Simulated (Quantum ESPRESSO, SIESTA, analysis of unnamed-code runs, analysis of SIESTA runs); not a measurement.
# Cu_i (4-fold void) in Cu2O (Pn-3m): how far do the levels depend on the k-points? (SIESTA), part 2 of 3

Question: at which Fermi levels does Cu_i (4-fold void) in Cu2O (Pn-3m) change its charge, and how much of the answer depends on the k-points? The model is a cell of 72 host atoms with 1 Cu put in.

SIESTA 5.4.2; SIESTA numerical-orbital DFT, PBEsol, DZP basis, PseudoDojo 0.4.1 potentials converted to PSML; charged supercells in a uniform background, point-charge correction with alignment at far sites.

So far. Step 2 (Band edges): The gap at this level is 0.46 eV.

In doubt: a PseudoDojo file used here is known to give poor structures and forces, which bears on pressures, cells, forces and phonons.

## (3) Relaxing each charge state

Level of this step: SIESTA numerical-orbital DFT, PBEsol, DZP basis, PseudoDojo 0.4.1 potentials converted to PSML; relaxation of all atoms of a defect supercell (SIESTA).

Each state starts from the atoms near the defect displaced at random, so that no symmetry of the ideal site is imposed. An odd electron count needs spin polarisation, and the total moment is held fixed to keep the state apart from its neighbours in spin. Charge 0 is shown in full.

defect.fdf

```
SystemName                      Cu49O24
SystemLabel                     defect
NumberOfSpecies                 2
NumberOfAtoms                   73
%block ChemicalSpeciesLabel
  1   29 Cu
  2    8 O
%endblock ChemicalSpeciesLabel
LatticeConstant                 1.0 Ang
%block LatticeVectors
     8.487276000     4.243638000     0.000000000
    -8.487276000     8.487276000     0.000000000
     0.000000000     0.000000000     8.487276000
%endblock LatticeVectors
AtomicCoordinatesFormat         Fractional
%block AtomicCoordinatesAndAtomicSpecies
     0.166503332     0.045778883     0.125424570  1
     0.502946028     0.375997329     0.129980662  1
     0.830950188     0.211164083     0.127198668  1
     0.166666588     0.291666647     0.125000059  1
     0.502565139     0.128209654     0.121243734  1
     0.835062400     0.462037792     0.121849228  1
     0.000000000     0.125000059     0.374999941  1
     0.333333333     0.458333392     0.374999941  1
     0.669623384     0.292562254     0.370017767  1
     0.000000000     0.374999941     0.374999941  1
     0.336854236     0.206039338     0.374219598  1
     0.671692273     0.043166845     0.377484529  1
     0.000000000     0.000000000     0.000000000  2
     0.329219071     0.329791042     0.001739316  2
     0.667917574     0.169880540     0.004014005  2
     0.004614878     0.251800196     0.253148143  2
     0.333907646     0.080305296     0.246229516  2
     0.666037187     0.418193120     0.244653075  2
     0.166627689     0.039850529     0.619691756  1
     0.501274345     0.375237746     0.630732956  1
     0.833060012     0.210908689     0.629543589  1
     0.166666588     0.291666647     0.625000059  1
     0.500801812     0.121078422     0.624985576  1
     0.833333255     0.458333314     0.625000059  1
     0.000000000     0.125000059     0.874999941  1
     0.333333333     0.458333392     0.874999941  1
     0.665085076     0.288559617     0.870854456  1
     0.000000000     0.374999941     0.874999941  1
     0.333333333     0.208333274     0.874999941  1
     0.666666667     0.041666608     0.874999941  1
     0.000000000     0.000000000     0.500000000  2
     0.333177348     0.336630990     0.503523070  2
     0.662985101     0.167897460     0.496805858  2
     0.000000000     0.250000000     0.750000000  2
     0.330078022     0.082895207     0.745256382  2
     0.666666667     0.416666667     0.750000000  2
     0.166666745     0.541666686     0.125000059  1
     0.500968920     0.871222331     0.123846480  1
     0.833333412     0.708333353     0.125000059  1
     0.166666588     0.791666647     0.125000059  1
     0.499999922     0.624999980     0.125000059  1
     0.833333255     0.958333314     0.125000059  1
     0.000000000     0.625000059     0.374999941  1
     0.334311855     0.954529475     0.374079491  1
     0.666666667     0.791666726     0.374999941  1
     0.000000000     0.874999941     0.374999941  1
     0.333333333     0.708333274     0.374999941  1
     0.666666667     0.541666608     0.374999941  1
     0.000000000     0.500000000     0.000000000  2
     0.333333333     0.833333333     0.000000000  2
     0.666666667     0.666666667     0.000000000  2
     0.000000000     0.750000000     0.250000000  2
     0.333333333     0.583333333     0.250000000  2
     0.662586078     0.918201742     0.251707329  2
     0.166666745     0.541666686     0.625000059  1
     0.495141715     0.872457621     0.627150779  1
     0.833333412     0.708333353     0.625000059  1
     0.166666588     0.791666647     0.625000059  1
     0.499999922     0.624999980     0.625000059  1
     0.833333255     0.958333314     0.625000059  1
     0.000000000     0.625000059     0.874999941  1
     0.333333333     0.958333392     0.874999941  1
     0.666666667     0.791666726     0.874999941  1
     0.000000000     0.874999941     0.874999941  1
     0.333333333     0.708333274     0.874999941  1
     0.666666667     0.541666608     0.874999941  1
     0.000000000     0.500000000     0.500000000  2
     0.329412722     0.832174470     0.495834734  2
     0.666666667     0.666666667     0.500000000  2
     0.000000000     0.750000000     0.750000000  2
     0.333333333     0.583333333     0.750000000  2
     0.666666667     0.916666667     0.750000000  2
     0.519366568     0.146597953     0.349202139  1
%endblock AtomicCoordinatesAndAtomicSpecies
%block kgrid.MonkhorstPack
    1   0   0  0.25
    0   1   0  0.25
    0   0   1  0.25
%endblock kgrid.MonkhorstPack
XC.Functional                   GGA
XC.Authors                      PBEsol
PAO.BasisSize                   DZP
PAO.EnergyShift                 0.005 Ry
Mesh.Cutoff                     300 Ry
Spin                            polarized
%block DM.InitSpin
    73   1.000
%endblock DM.InitSpin
Spin.Fix                        true
Spin.Total                      1.0
OccupationFunction              FD
ElectronicTemperature           0.01 eV
MaxSCFIterations                150
SCF.MustConverge                true
SCF.Mixer.Method                Pulay
SCF.Mixer.Weight                0.1
SCF.Mixer.History               10
SCF.DM.Tolerance                3.0e-4
SCF.H.Tolerance                 3.0e-3 eV
WriteForces                     true
Charge.Mulliken                 end
SaveRho                         true
SaveElectrostaticPotential      true
Charge.Hirshfeld                end
Charge.Voronoi                  end
MD.TypeOfRun                    Broyden
MD.Steps                        90
MD.MaxForceTol                  0.04 eV/Ang
MD.MaxDispl                     0.15 Ang
WriteCoorStep                   true
AtomCoorFormatOut               Fractional
```

Command:

```sh
$ OMP_NUM_THREADS=1 siesta defect.fdf > defect.out
```

The program printed:

```text
Version         : 5.4.2

                           ***********************
                           *  WELCOME TO SIESTA  *
                           ***********************

[...]
reinit: Reading from file defect.fdf

reinit: -----------------------------------------------------------------------
reinit: System Name: Cu49O24
reinit: -----------------------------------------------------------------------
reinit: System Label: defect
reinit: -----------------------------------------------------------------------

[...]
initatom: Reading input for the pseudopotentials and atomic orbitals ----------
Species number:   1 Atomic number:   29 Label: Cu
Species number:   2 Atomic number:    8 Label: O

[... pseudopotential checks and orbital generation ...]

prinput: Basis input

PAO.BasisType split

%block ChemicalSpeciesLabel
    1   29 Cu                      # Species index, atomic number, species label
    2    8 O                       # Species index, atomic number, species label
%endblock ChemicalSpeciesLabel

%block PAO.Basis                 # Define Basis set
# WARNING: This information might be incomplete!
Cu                    5                    # Species label, number of l-shells
 n=3   0   1                         # n, l, Nzeta
   2.281
   1.000
 n=4   0   2                         # n, l, Nzeta
   6.817      4.710
   1.000      1.000
 n=3   1   1                         # n, l, Nzeta
   2.547
   1.000
 n=4   1   1                         # n, l, Nzeta
   6.817
   1.000
 n=3   2   2                         # n, l, Nzeta
   4.548      2.614
   1.000      1.000
O                     2                    # Species label, number of l-shells
 n=2   0   2                         # n, l, Nzeta
   3.812      2.360
   1.000      1.000
 n=2   1   2 P   1                   # n, l, Nzeta, Polarization, NzetaPol
   4.715      2.899
   1.000      1.000
%endblock PAO.Basis

prinput: ----------------------------------------------------------------------

coor:   Atomic-coordinates input format  =     Fractional

[...]
siesta: System type = bulk

initatomlists: Number of atoms, orbitals, and projectors:     73  1243  1194

[... echo of the settings ...]

siesta: k-grid: Number of k-points = 1
siesta: k-points from Monkhorst-Pack grid
siesta: k-cutoff (effective) =     4.244 Ang
siesta: k-point supercell and displacements
siesta: k-grid:     1     0     0      0.250
siesta: k-grid:     0     1     0      0.250
siesta: k-grid:     0     0     1      0.250

diag: Algorithm                                     = D&C
diag: Absolute tolerance                            =  0.100E-15
diag: Orthogonalization factor                      =  0.100E-05

superc: Internal auxiliary supercell:     3 x     3 x     3  =      27
superc: Number of atoms, orbitals, and projectors:   1971  33561  32238

                     ====================================
                        Begin Broyden opt. move =      0
                     ====================================

[...]
superc: Internal auxiliary supercell:     3 x     3 x     3  =      27
superc: Number of atoms, orbitals, and projectors:   1971  33561  32238

outcell: Unit cell vectors (Ang):
        8.487276    4.243638    0.000000
       -8.487276    8.487276    0.000000
        0.000000    0.000000    8.487276

outcell: Cell vector modules (Ang)   :    9.489063   12.002821    8.487276
outcell: Cell angles (23,13,12) (deg):     90.0000     90.0000    108.4349
outcell: Cell volume (Ang**3)        :    917.0568
[...]
Initializing Density Matrix...

[...]
DM filled with atomic data (user-defined):

InitMesh: MESH = 96 x 120 x 90 = 1036800
InitMesh: Mesh cutoff (required, used) =   300.000   306.941 Ry

[...]
iscf     Eharris(eV)        E_KS(eV)     FreeEng(eV)     dDmax     Ef_up Ef_dn(eV) dHmax(eV)
   scf:    1  -259916.544486  -262246.399536  -262246.404920  1.750232  1.479381  1.414717 41.921664
[...]
scf:    2  -263562.024418  -263016.249108  -263016.249159  0.844498 -0.109996 -0.326153 20.003685
[...]
scf:    3  -263382.046042  -263262.959455  -263262.959455  0.427696 -1.033405 -1.439874 17.143902
[...]
scf:    4  -263316.726761  -263298.129502  -263298.129502  0.110567 -1.482659 -2.269680  7.034262
[...]
scf:    5  -263301.791846  -263300.286686  -263300.286686  0.027053 -1.592626 -2.416923  4.004194
[...]
scf:    6  -263301.273265  -263301.009463  -263301.009463  0.031760 -1.708485 -2.521440  0.721822
[...]
scf:    7  -263301.028340  -263301.061293  -263301.061293  0.022579 -1.784844 -2.571855  0.690800
[...]
scf:    8  -263301.098275  -263301.082315  -263301.082315  0.006370 -1.801375 -2.586610  0.441859
[...]
scf:    9  -263301.118990  -263301.105566  -263301.105566  0.008180 -1.816134 -2.598726  0.100209
[...]
scf:   10  -263301.106829  -263301.107663  -263301.107663  0.006722 -1.828337 -2.601542  0.175529
[...]
spin moment: {S} , |S| = {        0.0        0.0    1.00000 }     1.00000

SCF Convergence by DM+H criterion
max |DM_out - DM_in|         :     0.0002175809
max |H_out - H_in|      (eV) :     0.0008749491
SCF cycle converged after 17 iterations

Using DM_out to compute the final energy and forces

siesta: E_KS(eV) =          -263301.1102

[...]
scf:    3  -263305.306717  -263305.289622  -263305.289622  0.017821 -1.918239 -2.649907  0.042860
[...]
scf:    4  -263305.289967  -263305.289838  -263305.289838  0.000389 -1.918244 -2.651978  0.017362
[...]
scf:    5  -263305.289940  -263305.289894  -263305.289894  0.000354 -1.918270 -2.653686  0.006632
[...]
scf:    6  -263305.289941  -263305.289923  -263305.289923  0.000357 -1.918256 -2.654526  0.005512
[...]
scf:    7  -263305.289928  -263305.289926  -263305.289926  0.000131 -1.917946 -2.655486  0.002435
     spin moment: {S} , |S| = {        0.0        0.0    1.00000 }     1.00000

SCF Convergence by DM+H criterion
[...]
SCF cycle converged after 7 iterations

[...]
siesta: E_KS(eV) =          -263305.2899

siesta: Atomic forces (eV/Ang):
     1   -0.013821   -0.035215   -0.013197
     2    0.006497   -0.026146    0.010144
     3   -0.019374   -0.005696    0.021639
     4   -0.016902   -0.016690   -0.005912
     5    0.001089    0.001832    0.007268
     6   -0.000645   -0.006687    0.013690
     7   -0.001315    0.004516   -0.004114
     8   -0.004414    0.000873   -0.006741
     9   -0.004130   -0.013717    0.000762
    10   -0.012193    0.001130    0.019829
[...]
69   -0.000592   -0.004728    0.000238
    70    0.013586   -0.003807   -0.020987
    71    0.007427    0.005656    0.009372
    72    0.010066    0.003517    0.000083
    73    0.000731    0.009566   -0.008921
   Tot   -0.014030    0.007795   -0.013413
   Max    0.035215
   Res    0.011892    sqrt( Sum f_i^2 / 3N )
   Max    0.035215    constrained

Stress tensor Voigt[x,y,z,yz,xz,xy] (kbar):       -9.45       -9.19       -9.05       -1.13       -0.44       -1.20
[...]
outcoor: Relaxed atomic coordinates (fractional):
    0.15378221    0.03960193    0.11352633   1       1  Cu
    0.49903985    0.36973313    0.12806892   1       2  Cu
    0.82611531    0.20806791    0.13273068   1       3  Cu
    0.16443552    0.29100614    0.12572996   1       4  Cu
    0.47045804    0.11697485    0.07586858   1       5  Cu
    0.83202121    0.46157675    0.12543282   1       6  Cu
   -0.00092189    0.12514809    0.37519751   1       7  Cu
    0.33292469    0.45925975    0.37590642   1       8  Cu
    0.71325552    0.31774446    0.39648166   1       9  Cu
    0.00342653    0.37812625    0.37691714   1      10  Cu
[...]
-0.01545090   -0.00652416   -0.00676724   2      13  O
    0.33253615    0.33083743    0.00167014   2      14  O
    0.66507241    0.16625671   -0.00008898   2      15  O
   -0.00243108    0.25147676    0.25165459   2      16  O
    0.32184799    0.08042829    0.23831969   2      17  O
    0.66682132    0.41722474    0.25111053   2      18  O
[...]
0.00027203   -0.00115446    0.49892258   2      31  O
    0.33504980    0.33242721    0.49484534   2      32  O
    0.68145358    0.17276650    0.50701573   2      33  O
    0.01414031    0.25560129    0.75916894   2      34  O
[...]
0.66374712    0.79089457    0.87318234   1      63  Cu
   -0.00341451    0.87180425    0.87015634   1      64  Cu
    0.33461806    0.70861788    0.87631063   1      65  Cu
    0.66571183    0.54067684    0.87417116   1      66  Cu
[...]
0.33383770    0.83491433    0.49703934   2      68  O
    0.66585232    0.66604619    0.50128462   2      69  O
    0.00154889    0.74834387    0.74623905   2      70  O
    0.33506628    0.58249241    0.75394523   2      71  O
    0.66616856    0.91668108    0.74900152   2      72  O
    0.51172490    0.13608846    0.35712916   1      73  Cu

[...]
siesta: Final energy (eV):
siesta:  Band Struct. =  -37377.754439
siesta:       Kinetic =  123265.460697
siesta:       Hartree =   92027.741459
[...]
siesta:         Exch. =  -31594.188177
siesta:         Corr. =   -1880.672608
[...]
siesta:   Exch.-corr. =  -33474.860785
siesta:  Ion-electron = -309714.852522
siesta:       Ion-ion = -135408.778774
[...]
siesta:         Total = -263305.289926
siesta:      Fermi_up =      -1.917946
siesta:      Fermi_dn =      -2.655486

siesta: Stress tensor (static) (eV/Ang**3):
siesta:    -0.005899   -0.000748   -0.000277
siesta:    -0.000748   -0.005736   -0.000704
siesta:    -0.000277   -0.000704   -0.005651

siesta: Cell volume =        917.056799 Ang**3

siesta: Pressure (static):
siesta:                Solid            Molecule  Units
siesta:           0.00006276          0.00006223  Ry/Bohr**3
siesta:           0.00576212          0.00571389  eV/Ang**3
siesta:           9.23193680          9.15466889  kBar

[...]
mulliken: Qtot =      538.000

[...]
mulliken: Qtot =      537.000

Mulliken Atomic Populations:
Atom #   charge [q] valence [e]      Sz [e]  Species
     1     0.443750   18.556250    0.026010  Cu
     2     0.527786   18.472214    0.017554  Cu
     3     0.521859   18.478141    0.021940  Cu
     4     0.406199   18.593801    0.014520  Cu
     5     0.358406   18.641594    0.047408  Cu
     6     0.431641   18.568359    0.008757  Cu
     7     0.385340   18.614660    0.022059  Cu
     8     0.436051   18.563949    0.009899  Cu
     9     0.362129   18.637871    0.043802  Cu
    10     0.414743   18.585257    0.012706  Cu
[...]
13    -0.893451    6.893451    0.008097  O
    14    -0.870229    6.870229    0.007347  O
    15    -0.859329    6.859329    0.011705  O
    16    -0.857917    6.857917    0.008523  O
    17    -0.884212    6.884212    0.019677  O
    18    -0.872297    6.872297    0.009722  O
[...]
31    -0.863526    6.863526    0.007255  O
    32    -0.881303    6.881303    0.008317  O
    33    -0.884342    6.884342    0.019397  O
    34    -0.893583    6.893583    0.008206  O
[...]
63     0.442434   18.557566    0.005469  Cu
    64     0.443994   18.556006    0.005837  Cu
    65     0.436105   18.563895    0.005906  Cu
    66     0.436493   18.563507    0.006095  Cu
[...]
68    -0.883393    6.883393    0.008182  O
    69    -0.889502    6.889502    0.003732  O
    70    -0.894602    6.894602    0.002898  O
    71    -0.885977    6.885977    0.003215  O
    72    -0.875737    6.875737    0.006000  O
    73     0.293332   18.706668    0.069842  Cu
 Total     0.000000                1.000000

[...]
Job completed
```

The steps and moves of this run count from the displaced start.

The steps of the relaxation:

```csv
step,energy less that of the first step (eV),largest force (eV/Å)
0,0.0000,9.4486
1,-2.6090,2.3620
2,-3.0842,1.6106
3,-3.4442,1.0739
4,-3.7709,0.6553
5,-3.9292,0.3687
6,-4.0205,0.2095
7,-4.0550,0.1638
8,-4.0902,0.1110
9,-4.1088,0.0990
10,-4.1242,0.0945
11,-4.1349,0.0992
12,-4.1482,0.0762
13,-4.1554,0.0673
14,-4.1646,0.0594
15,-4.1735,0.0530
16,-4.1797,0.0432
```

The atoms that moved most (Å):

```csv
atom,dx,dy,dz,length
Cu9,0.157,0.399,0.225,0.484
Cu5,-0.177,-0.232,-0.385,0.483
Cu11,-0.359,-0.179,-0.142,0.426
Cu12,0.282,0.116,0.167,0.347
Cu44,-0.171,-0.198,-0.118,0.286
Cu23,0.099,0.153,0.209,0.277
O33,0.115,0.120,0.087,0.188
Cu1,-0.056,-0.107,-0.100,0.157
```

Neighbours of Cu73 at the end:

```csv
atom,distance (Å)
O17,1.987
O33,1.989
Cu5,2.418
Cu9,2.426
Cu12,2.452
Cu11,2.459
Cu23,2.485
Cu44,2.495
```

Energies on the run's own zero. States near gap, by row:

```csv
spin,k,band,energy (eV),filled by count
up,0,534,-3.194,1
up,0,535,-3.152,1
up,0,536,-3.062,1
up,0,537,-2.968,1
up,0,538,-2.121,1
up,0,539,-1.715,0
up,0,540,-1.429,0
up,0,541,-1.231,0
up,0,542,-1.107,0
down,0,533,-3.222,1
down,0,534,-3.171,1
down,0,535,-3.132,1
down,0,536,-3.043,1
down,0,537,-2.95,1
down,0,538,-2.073,0
down,0,539,-1.692,0
down,0,540,-1.399,0
down,0,541,-1.2,0
```

The states that were run, at one point at (¼, ¼, ¼), on 1 MPI rank of Arm Neoverse V2, shared host:

```csv
charge,moment (μB),outcome,structures computed,largest displacement of a host atom from its site (Å),lowest empty less highest filled level (eV)
+1,0,converged,16,0.47,0.82
−1,0,converged,18,0.54,0.36
0,1,converged,17,0.50,0.05
```

Against the host's sites the lattice moves most at charge −1 (0.54 Å); the smallest move among the states is 0.47 Å.

## (4) Corrections and levels

A charged cell interacts with its images and the background. The point-charge term, screened by the static dielectric constant, takes that out, and the potential far from the defect is aligned with the host's. Chemical potentials: Cu (fcc) and O (O2 molecule), run alike.

By state, in eV; the first energy still holds the atoms taken out or put in:

```csv
charge,moment (μB),"energy over the host, electrons at the valence top",point-charge term,potential shift at far sites,its spread,correction
−1,0,-5151.90,0.171,0.030,0.064,0.141
0,1,-5152.66,0.000,-,-,0.000
+1,0,-5153.35,0.171,-0.028,0.069,0.143
```

Potentials at atomic sites for charge −1, some of the atoms; distances and the model charge refer to the site on which the defect was built:

```csv
atom,distance from that site (Å),potential less the host's (eV),point-charge model (eV)
O33,2.038,-0.349,0.260
Cu44,2.615,-0.112,0.124
Cu38,3.641,0.151,0.009
Cu56,3.967,0.106,-0.010
Cu29,4.559,-0.076,0.006
Cu4,4.654,-0.031,-0.024
Cu60,4.891,-0.087,-0.039
O13,5.707,-0.092,-0.048
O69,6.102,-0.052,-0.083
Cu64,6.440,-0.051,-0.075
O71,6.966,-0.029,-0.093
```

Over the charge states the far sites scatter by a standard deviation of up to 0.07 eV about the model once its mean shift is taken off, which is the uncertainty of the alignment.

Limit set by the element alone; other compounds of these elements are not counted. Chemical potentials from the elements' reference states: Cu 0.00 eV, O -1.04 eV. Formation energy by charge state (Cu-rich; gap 0.46 eV):

```csv
charge,at valence top (eV),at conduction bottom (eV),correction included (eV)
+1,1.53,1.99,0.14
0,2.08,2.08,0.00
−1,2.98,2.51,0.14
```

(Fermi level (eV), lowest formation energy (eV)): (0.00, 1.53), (0.04, 1.57), (0.08, 1.61), (0.13, 1.65), (0.17, 1.70), (0.21, 1.74), (0.25, 1.78), (0.29, 1.82), (0.34, 1.86), (0.38, 1.91), (0.42, 1.95), (0.46, 1.99)

Limit set by the element alone; other compounds of these elements are not counted. Chemical potentials from the elements' reference states: O 0.00 eV, Cu -0.52 eV. Formation energies (O-rich), with the Fermi level at the valence top and at the conduction bottom (gap 0.46 eV):

```csv
charge,at valence top (eV),at conduction bottom (eV),correction included (eV)
+1,2.05,2.51,0.14
0,2.60,2.60,0.00
−1,3.49,3.03,0.14
```

```csv
Fermi level (eV),lowest formation energy (eV)
0.00,2.05
0.04,2.09
0.08,2.13
0.13,2.17
0.17,2.21
0.21,2.26
0.25,2.30
0.29,2.34
0.34,2.38
0.38,2.42
0.42,2.47
0.46,2.51
```

So at this level: (+1/0) at 0.55 eV (0.69 without the correction) and (0/−1) at 0.89 eV (0.75 without the correction), in a gap of 0.46 eV. (+1/0) and (0/−1) lie outside the gap, so the charge beyond is not the lowest at any Fermi level in the gap, within the error of the correction.

(Continued in part 3 of 3.)

[Logs are printed without paths, hosts, clocks, repeated set-up lines and the standing remarks that a program may print on its own settings, such as how far it seeks lower states.]

[Hosts, paths, dates, database ids (printed as entryN), source tags and the programs' standing remarks are cut or masked in the printed files.]

[For some hosts the program warned that the k-mesh of the response run may be too coarse for force constants and the static dielectric constant; such warnings are not shown here.]

[Charge tables in the logs are Mulliken or Hirshfeld populations, whose sizes and signs can differ; where basis functions stand at a vacancy, SIESTA counts their charge against the missing atom's valence.]

[In relaxation paths of CP2K, step 0 can be the structure after the first move, since the trajectory file begins there, and the last row can be the final structure solved once more.]
